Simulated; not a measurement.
# The vacancy V_Ti in TiO2 (Pbcn) at charge −3

Wanted: the geometry of V_Ti at charge −3 in TiO2 (Pbcn), and the states that it brings. We take a cell of 96 host atoms with 1 Ti taken out.

Method: plane-wave PAW DFT, r2SCAN; relaxation and single points of a defect supercell at fixed charge in a uniform background.

### Step 1. The starting structure

The cell holds 95 atoms: 31 Ti and 64 O. Its edges and angles: a = 9.092 Å, b = 11.028 Å, c = 9.789 Å, α = 90.0°, β = 90.0°, γ = 90.0°. It derives from TiO2 (space group Pbcn). Nearest the centre at fractional (0.500, 0.412, 0.625): O67 at 1.87 Å, O17 at 1.87 Å, O19 at 1.95 Å, O54 at 1.95 Å, O47 at 2.10 Å, O93 at 2.10 Å, Ti87 at 3.12 Å, Ti75 at 3.12 Å. The cell carries charge −3.

Screening for the image-charge correction: ε∞ = (8.12, 6.56, 7.66), ε0 = (96.87, 32.60, 88.34), computed on the host (DFPT, PBEsol, on the r2SCAN cell), and a cell off the functional's own equilibrium shifts the ionic part.

The cell's shortest repeat is 9.1 Å.

Spin is on, and the cell's moment is fixed at 1 μB.

### Step 2. Relaxing the atoms, r2SCAN

Each atom starts 0.05 Å or so off its site in a random direction: a symmetric start keeps its symmetry, and would miss off-centre moves and Jahn–Teller distortions. Forces are taken at one point at (¼, ¼, ¼). The cell holds 3 electrons more than the neutral one, with a uniform background that keeps it neutral on the whole. The electron count is odd, so at least one spin is unpaired; this run locks the moment at 1 μB.

The input, qm3_M1.relax/input.yaml:

```yaml
crystal:
  lattice:
    - [9.09218302, 0.0, 0.0]
    - [0.0, 11.02768453, 0.0]
    - [0.0, 0.0, 9.78927108]
  atoms:
    - { symbol: Ti, position: [0.25, 0.33790859, 0.375] }
    - { symbol: Ti, position: [0.0, 0.41209141, 0.125] }
[... 2 atom lines left out ...]
    - { symbol: O, position: [0.36443559, 0.30908112, 0.04041709] }
    - { symbol: O, position: [0.11443559, 0.44091888, 0.45958291] }
    - { symbol: O, position: [0.38556441, 0.44091888, 0.29041709] }
[... 1 atom line left out ...]
    - { symbol: O, position: [0.36443559, 0.19091888, 0.29041709] }
[... 2 atom lines left out ...]
    - { symbol: O, position: [0.13556441, 0.19091888, 0.45958291] }
    - { symbol: Ti, position: [0.25, 0.33790859, 0.875] }
    - { symbol: Ti, position: [0.0, 0.41209141, 0.625] }
    - { symbol: Ti, position: [0.25, 0.16209141, 0.625] }
[... 1 atom line left out ...]
    - { symbol: O, position: [0.36443559, 0.30908112, 0.54041709] }
[... 1 atom line left out ...]
    - { symbol: O, position: [0.38556441, 0.44091888, 0.79041709] }
    - { symbol: O, position: [0.13556441, 0.30908112, 0.70958291] }
    - { symbol: O, position: [0.36443559, 0.19091888, 0.79041709] }
[... 1 atom line left out ...]
    - { symbol: O, position: [0.38556441, 0.05908112, 0.54041709] }
[... 9 atom lines left out ...]
    - { symbol: O, position: [0.36443559, 0.69091888, 0.29041709] }
[... 1 atom line left out ...]
    - { symbol: O, position: [0.38556441, 0.55908112, 0.04041709] }
[... 3 atom lines left out ...]
    - { symbol: Ti, position: [0.25, 0.66209141, 0.625] }
[... 1 atom line left out ...]
    - { symbol: O, position: [0.36443559, 0.80908112, 0.54041709] }
[... 3 atom lines left out ...]
    - { symbol: O, position: [0.36443559, 0.69091888, 0.79041709] }
    - { symbol: O, position: [0.11443559, 0.55908112, 0.70958291] }
    - { symbol: O, position: [0.38556441, 0.55908112, 0.54041709] }
[... 1 atom line left out ...]
    - { symbol: Ti, position: [0.75, 0.33790859, 0.375] }
[... 2 atom lines left out ...]
    - { symbol: Ti, position: [0.5, 0.08790859, 0.375] }
[... 1 atom line left out ...]
    - { symbol: O, position: [0.61443559, 0.44091888, 0.45958291] }
[... 1 atom line left out ...]
    - { symbol: O, position: [0.63556441, 0.30908112, 0.20958291] }
[... 3 atom lines left out ...]
    - { symbol: O, position: [0.63556441, 0.19091888, 0.45958291] }
    - { symbol: Ti, position: [0.75, 0.33790859, 0.875] }
    - { symbol: Ti, position: [0.75, 0.16209141, 0.625] }
    - { symbol: Ti, position: [0.5, 0.08790859, 0.875] }
    - { symbol: O, position: [0.86443559, 0.30908112, 0.54041709] }
    - { symbol: O, position: [0.61443559, 0.44091888, 0.95958291] }
    - { symbol: O, position: [0.88556441, 0.44091888, 0.79041709] }
    - { symbol: O, position: [0.63556441, 0.30908112, 0.70958291] }
    - { symbol: O, position: [0.86443559, 0.19091888, 0.79041709] }
    - { symbol: O, position: [0.61443559, 0.05908112, 0.70958291] }
[... 1 atom line left out ...]
    - { symbol: O, position: [0.63556441, 0.19091888, 0.95958291] }
[... 3 atom lines left out ...]
    - { symbol: Ti, position: [0.5, 0.58790859, 0.375] }
[... 5 atom lines left out ...]
    - { symbol: O, position: [0.61443559, 0.55908112, 0.20958291] }
[... 1 atom line left out ...]
    - { symbol: O, position: [0.63556441, 0.69091888, 0.45958291] }
[... 2 atom lines left out ...]
    - { symbol: Ti, position: [0.75, 0.66209141, 0.625] }
    - { symbol: Ti, position: [0.5, 0.58790859, 0.875] }
[... 3 atom lines left out ...]
    - { symbol: O, position: [0.63556441, 0.80908112, 0.70958291] }
[... 1 atom line left out ...]
    - { symbol: O, position: [0.61443559, 0.55908112, 0.70958291] }
    - { symbol: O, position: [0.88556441, 0.55908112, 0.54041709] }
    - { symbol: O, position: [0.63556441, 0.69091888, 0.95958291] }
  host:
    repeats: [2, 2, 2]
    atoms:
      - { symbol: Ti, position: [0.5, 0.67581718, 0.75] }
      - { symbol: Ti, position: [0.0, 0.82418282, 0.25] }
      # ... 10 more atoms of the perfect host
total_charge: -3
basis:
  ecutwfc: 500
  xc_grid: 2
hamiltonian:
  xc: r2scan
  pseudopotentials: { kind: paw, paw: { folder: soft_1 } }
kpoints:
  mp_grid: { grid: [1, 1, 1], shift: [0.25, 0.25, 0.25] }
magnetization:
  spin_polarized: true
  initial_magnetization: 1
  spin_locking: { lock_magnetization: hard }
scf:
  occupations: { method: fixed }
  max_iter: 80
output:
  forces: true
  charged_corrections:
    epsilon: [8.12, 6.56, 7.66]
    static_epsilon: [96.87, 32.6, 88.34]
    defect_position: [0.5, 0.412091, 0.625]
relax:
  f_tol: 0.02
  max_steps: 80
  random_displacement: { amplitude: 0.05, seed: 2903 }
checkpoint:
  write: "../qm3_M1.relax.run"
  compress: false
  write_wavefunctions: true
  write_every: 100000
```

Started as:

```console
$ dft run input.yaml --threads 32 --pin off --max-ram 56524MiB --backend cuda --events-out ev --progress --plain --runs-dir out --max-vram 78GiB
```

Numbers of over 12 decimals in the logs are rounded to 6 here.

The program printed:

```text
[... repeated set-up lines and file paths are left out, and long positions are rounded to six places ...]
Warning: This run holds its total moment fixed (magnetization.spin_locking.lock_magnetization: hard) and mixes its density by anderson or broyden (scf.mixing.algorithm, typed or taken by auto). [...]
Engine: dft, aarch64-unknown-linux-gnu
Pseudopotentials: kind: paw
Pseudopotential: Ti, paw, valence charge 12, recommended cutoff 500 eV (meta_gga), soft_1/Ti.paw
Pseudopotential: O, paw, valence charge 6, recommended cutoff 500 eV (meta_gga), soft_1/O.paw
Functional definition: r2SCAN
  parameter k0 = 0.174
  parameter k1 = 0.065
  parameter a1 = 4.9479
  exchange = r2scan_x(k0 = k0, k1 = k1, a1 = a1)
  correlation = r2scan_c
[...]
Crystal: 95 atoms, lattice volume = 981.528 Å³
Basis set: ecut = 500 eV, 24899 PW (Γ), exchange–correlation on 144×162×144 points (8 copies of the dense FFT grid, shifted against one another)
Bands: 475, of which v1, the nominal top of the filled ones, is band 380 counted from 1 (379 counted from 0)
Symmetry: 1 space group operations
k-points: 1
Non-local potential: Ti, projectors of the file, l = 0: 3, l = 1: 2, l = 2: 3, l = 3: 1
Non-local potential: O, projectors of the file, l = 0: 2, l = 1: 2, l = 2: 1
PAW form: soft (Blöchl's): semilocal exchange-correlation on the pseudo side does not see the compensation charge
PAW frozen core: Ti, regenerated for the run's functional (the file was generated under x = pbe(κ = 0.804, μ = 0.219515), c = pbe(β = 0.066725))
PAW frozen core: O, regenerated for the run's functional (the file was generated under x = pbe(κ = 0.804, μ = 0.219515), c = pbe(β = 0.066725))
PAW one-centre angular grid: Ti, 590 points (default); XC on 160 Gauss nodes
PAW one-centre angular grid: O, 302 points (default); XC on 160 Gauss nodes
Initial density: superposition of atomic densities (chi_scale 0.1, normalization cell, long waves kept (reshape's long-wave potential 0.50 eV rms))
Starting moments: Σ|m| = 1 μB on 95 of 95 sites
Initial wavefunctions: pseudopotential atomic-orbital guess
[...]
Functional: x = r2scan, c = r2scan; τ floored in thin density (d = 2e-4 eV/Å³)
SCF iter   1: F=—  HF=-114128.289475 eV  |F-HF|=—  |Δ(HF+E_count)|=         —  Δρ=4.16e-2 (↑3.91e-2 ↓4.16e-2)  dr2=6.51e1  dr2_τ=2.65e0  dr2_m=2.57e-1  M=1.000 μB ∫|m|=1.074 μB  β_m=1.20  ethr=3.10e-3  ⟨swp⟩=3.0  Hψ=2582  notcnv=0  defer=174
preconditioner: auto → Resta (q_TF=auto, 2.614 Å⁻¹)  ε∞=7.1  [insulator: Δε(μ)=0.112 eV  Ē_g=10.837 eV  n_scr=282 (ndim 8)  ℏωp=26.8 eV  f_vac=0.001  ε∞_Penn≈7.1]
spin=Collinear: Resta preconditioning applied to the charge; magnetization (m = ρ↑ − ρ↓) channel mixes plain (no charge-response kernel on spin).
SCF iter   2: F=—  HF=-114127.822406 eV  |F-HF|=—  |Δ(HF+E_count)|=   4.67e-1  Δρ=2.30e-2 (↑2.23e-2 ↓2.30e-2)  dr2=1.69e1  dr2_τ=2.90e-1  dr2_m=8.45e-2  M=1.000 μB ∫|m|=1.209 μB  β_m=1.20  ethr=3.10e-3  ⟨swp⟩=2.0  Hψ=1537  notcnv=0  defer=179  κ⁻¹=1.0e0(r=1)
[...]
SCF iter  20: F=-114131.156093 eV  HF=-114131.156094 eV  |F-HF|=4.57e-7  |Δ(HF+E_count)|=   2.83e-7  Δρ=1.02e-5 (↑3.53e-6 ↓1.02e-5)  dr2=1.34e-6  dr2_τ=2.03e-8  dr2_m=1.69e-7  M=1.000 μB ∫|m|=1.487 μB  ethr=7.29e-10  ⟨swp⟩=3.5  Hψ=2115  notcnv=0
SCF 1 converged in 20 iterations: F = -114131.156093 eV  dr2 = 1.34e-6
  greatest PAW one-centre occupation: 1.000 electrons in one spin orbital (limit 2), on the Ti atom at site 48 (counted from 0), in its partial waves of l = 1
relax step   1: F+E_penalty+E_count = -114131.15609335 eV  Δ(F+E_penalty+E_count) = +0.000e0 eV  max|allowed force component| = 3.818e0 eV/Å  Δτ_max = 0.0000 Å  (20 SCF iters, dr2 threshold 1.00e-5 eV, accepted)
[... the SCF cycles and remarks between the steps are left out from here to the last step ...]
relax step   4: F+E_penalty+E_count = -114135.91839282 eV  Δ(F+E_penalty+E_count) = -2.921e-1 eV  max|allowed force component| = 3.309e-1 eV/Å  Δτ_max = 0.0663 Å  (7 SCF iters, dr2 threshold 1.00e-4 eV, accepted)
relax step   7: F+E_penalty+E_count = -114136.05051491 eV  Δ(F+E_penalty+E_count) = -9.486e-3 eV  max|allowed force component| = 1.203e-1 eV/Å  Δτ_max = 0.0166 Å  (8 SCF iters, dr2 threshold 1.07e-6 eV, accepted)
[...]
SCF 9 converged in 13 iterations: F = -114136.056723 eV  dr2 = 4.80e-8
[...]
relax step  10: F+E_penalty+E_count = -114136.05738388 eV  Δ(F+E_penalty+E_count) = -6.609e-4 eV  max|allowed force component| = 3.662e-2 eV/Å  Δτ_max = 0.0034 Å  (6 SCF iters, dr2 threshold 1.31e-6 eV, accepted)
[...]
SCF 12 converged in 9 iterations: F = -114136.057959 eV  dr2 = 4.17e-8
[...]
SCF converged after 2 iterations
[...]
- { symbol: Ti, position: [0.002266, 0.915712, 0.626037] }
    - { symbol: Ti, position: [0.247318, 0.661874, 0.625431] }
    - { symbol: Ti, position: [0.000156, 0.588829, 0.880562] }
    - { symbol: O, position: [0.362891, 0.811405, 0.540861] }
    - { symbol: O, position: [0.114893, 0.938913, 0.959406] }
    - { symbol: O, position: [0.385025, 0.941663, 0.790735] }
    - { symbol: O, position: [0.134821, 0.810625, 0.709967] }
    - { symbol: O, position: [0.363196, 0.693131, 0.789702] }
    - { symbol: O, position: [0.110500, 0.558930, 0.710982] }
    - { symbol: O, position: [0.374762, 0.567746, 0.535574] }
    - { symbol: O, position: [0.135532, 0.691225, 0.959974] }
    - { symbol: Ti, position: [0.742896, 0.338864, 0.377462] }
    - { symbol: Ti, position: [0.498257, 0.415207, 0.126304] }
    - { symbol: Ti, position: [0.753436, 0.162101, 0.125067] }
    - { symbol: Ti, position: [0.500203, 0.088038, 0.374295] }
    - { symbol: O, position: [0.864715, 0.307409, 0.042922] }
    - { symbol: O, position: [0.622438, 0.447680, 0.443806] }
    - { symbol: O, position: [0.886440, 0.439961, 0.291161] }
    - { symbol: O, position: [0.633950, 0.309310, 0.207995] }
    - { symbol: O, position: [0.864488, 0.187620, 0.288490] }
    - { symbol: O, position: [0.613625, 0.059412, 0.208912] }
    - { symbol: O, position: [0.884773, 0.058257, 0.040909] }
    - { symbol: O, position: [0.635672, 0.190084, 0.458091] }
    - { symbol: Ti, position: [0.753978, 0.339120, 0.880414] }
    - { symbol: Ti, position: [0.751241, 0.163128, 0.626314] }
    - { symbol: Ti, position: [0.498475, 0.088068, 0.876647] }
    - { symbol: O, position: [0.857422, 0.310276, 0.547002] }
    - { symbol: O, position: [0.614650, 0.440860, 0.960028] }
    - { symbol: O, position: [0.881812, 0.440298, 0.791101] }
    - { symbol: O, position: [0.640734, 0.303133, 0.712512] }
    - { symbol: O, position: [0.867745, 0.189023, 0.791884] }
    - { symbol: O, position: [0.613532, 0.062369, 0.710096] }
    - { symbol: O, position: [0.885378, 0.058655, 0.539354] }
    - { symbol: O, position: [0.635040, 0.191556, 0.957211] }
    - { symbol: Ti, position: [0.750312, 0.835112, 0.376645] }
    - { symbol: Ti, position: [0.499876, 0.913226, 0.125590] }
    - { symbol: Ti, position: [0.740019, 0.661648, 0.121131] }
    - { symbol: Ti, position: [0.501303, 0.576596, 0.390799] }
    - { symbol: O, position: [0.864092, 0.810132, 0.040201] }
    - { symbol: O, position: [0.613929, 0.941355, 0.458864] }
    - { symbol: O, position: [0.884366, 0.938754, 0.289527] }
    - { symbol: O, position: [0.634410, 0.810331, 0.209024] }
    - { symbol: O, position: [0.862276, 0.690763, 0.290884] }
    - { symbol: O, position: [0.611247, 0.561480, 0.206082] }
    - { symbol: O, position: [0.883219, 0.559404, 0.040797] }
    - { symbol: O, position: [0.634833, 0.693376, 0.460666] }
    - { symbol: Ti, position: [0.747932, 0.834904, 0.875807] }
    - { symbol: Ti, position: [0.497495, 0.913368, 0.623379] }
    - { symbol: Ti, position: [0.750299, 0.663815, 0.625657] }
    - { symbol: Ti, position: [0.497276, 0.576066, 0.859542] }
    - { symbol: O, position: [0.864588, 0.811955, 0.540130] }
    - { symbol: O, position: [0.613537, 0.941924, 0.959358] }
    - { symbol: O, position: [0.885125, 0.940345, 0.790675] }
    - { symbol: O, position: [0.635811, 0.813529, 0.709062] }
    - { symbol: O, position: [0.866788, 0.693149, 0.791657] }
    - { symbol: O, position: [0.622358, 0.568415, 0.714070] }
    - { symbol: O, position: [0.885589, 0.559867, 0.540925] }
    - { symbol: O, position: [0.634739, 0.692141, 0.958599] }
```

It took 18 s on 1 × NVIDIA GB200 with 32 threads of Arm Neoverse V2, shared host; peak memory 2.8 GiB; 64 s of CPU time.

Step by step:

| step | energy less that of the first step (eV) | largest force component (eV/Å) |
| --- | --- | --- |
| 1 | 0.0000 | 3.8175 |
| 2 | -3.5613 | 2.2906 |
| 3 | -4.4702 | 2.0832 |
| 4 | -4.7623 | 0.3309 |
| 5 | -4.0641 | 1.8515 |
| 6 | -4.8849 | 0.1310 |
| 7 | -4.8944 | 0.1203 |
| 8 | -4.4419 | 1.2098 |
| 9 | -4.9006 | 0.0660 |
| 10 | -4.9013 | 0.0366 |
| 11 | -4.8996 | 0.1915 |
| 12 | -4.9019 | 0.0108 |

Relaxation steps 5, 8, 11 were tried and not accepted.

The atoms that moved most (Å, from the sites as typed, ahead of the random displacement, the mean shift of all atoms taken out):

| atom | dx | dy | dz | length |
| --- | --- | --- | --- | --- |
| Ti87 | -0.018 | -0.133 | -0.153 | 0.203 |
| O19 | -0.096 | 0.079 | 0.157 | 0.201 |
| Ti75 | 0.018 | -0.127 | 0.153 | 0.200 |
| O54 | 0.079 | 0.072 | -0.156 | 0.189 |
| O17 | -0.095 | -0.104 | -0.061 | 0.154 |
| Ti15 | 0.081 | 0.111 | -0.060 | 0.150 |
| O47 | -0.092 | 0.093 | -0.049 | 0.140 |
| O93 | 0.078 | 0.101 | 0.042 | 0.134 |

The largest force component ends at 0.0108 eV/Å, within the tolerance of 0.02 eV/Å. The energy fell by 4.90 eV, counted from the randomly displaced start.

Neighbours of the ideal centre at the end:

| atom | distance (Å) |
| --- | --- |
| O67 | 1.953 |
| O17 | 2.025 |
| O54 | 2.131 |
| O19 | 2.151 |
| O93 | 2.229 |
| O47 | 2.238 |
| Ti87 | 2.923 |
| Ti75 | 2.924 |

(Continued in part 2 of 2.)

[Logs are printed without paths, hosts, clocks, repeated set-up lines and the standing remarks that a program may print on its own settings, such as how far it seeks lower states.]

[Hosts, paths, dates, database ids (printed as entryN), source tags and the programs' standing remarks are cut or masked in the printed files.]

[A defect's name tells the site on which it was built; relaxed atoms can leave that site.]

[For some hosts the program warned that the k-mesh of the response run may be too coarse for force constants and the static dielectric constant; such warnings are not shown here.]
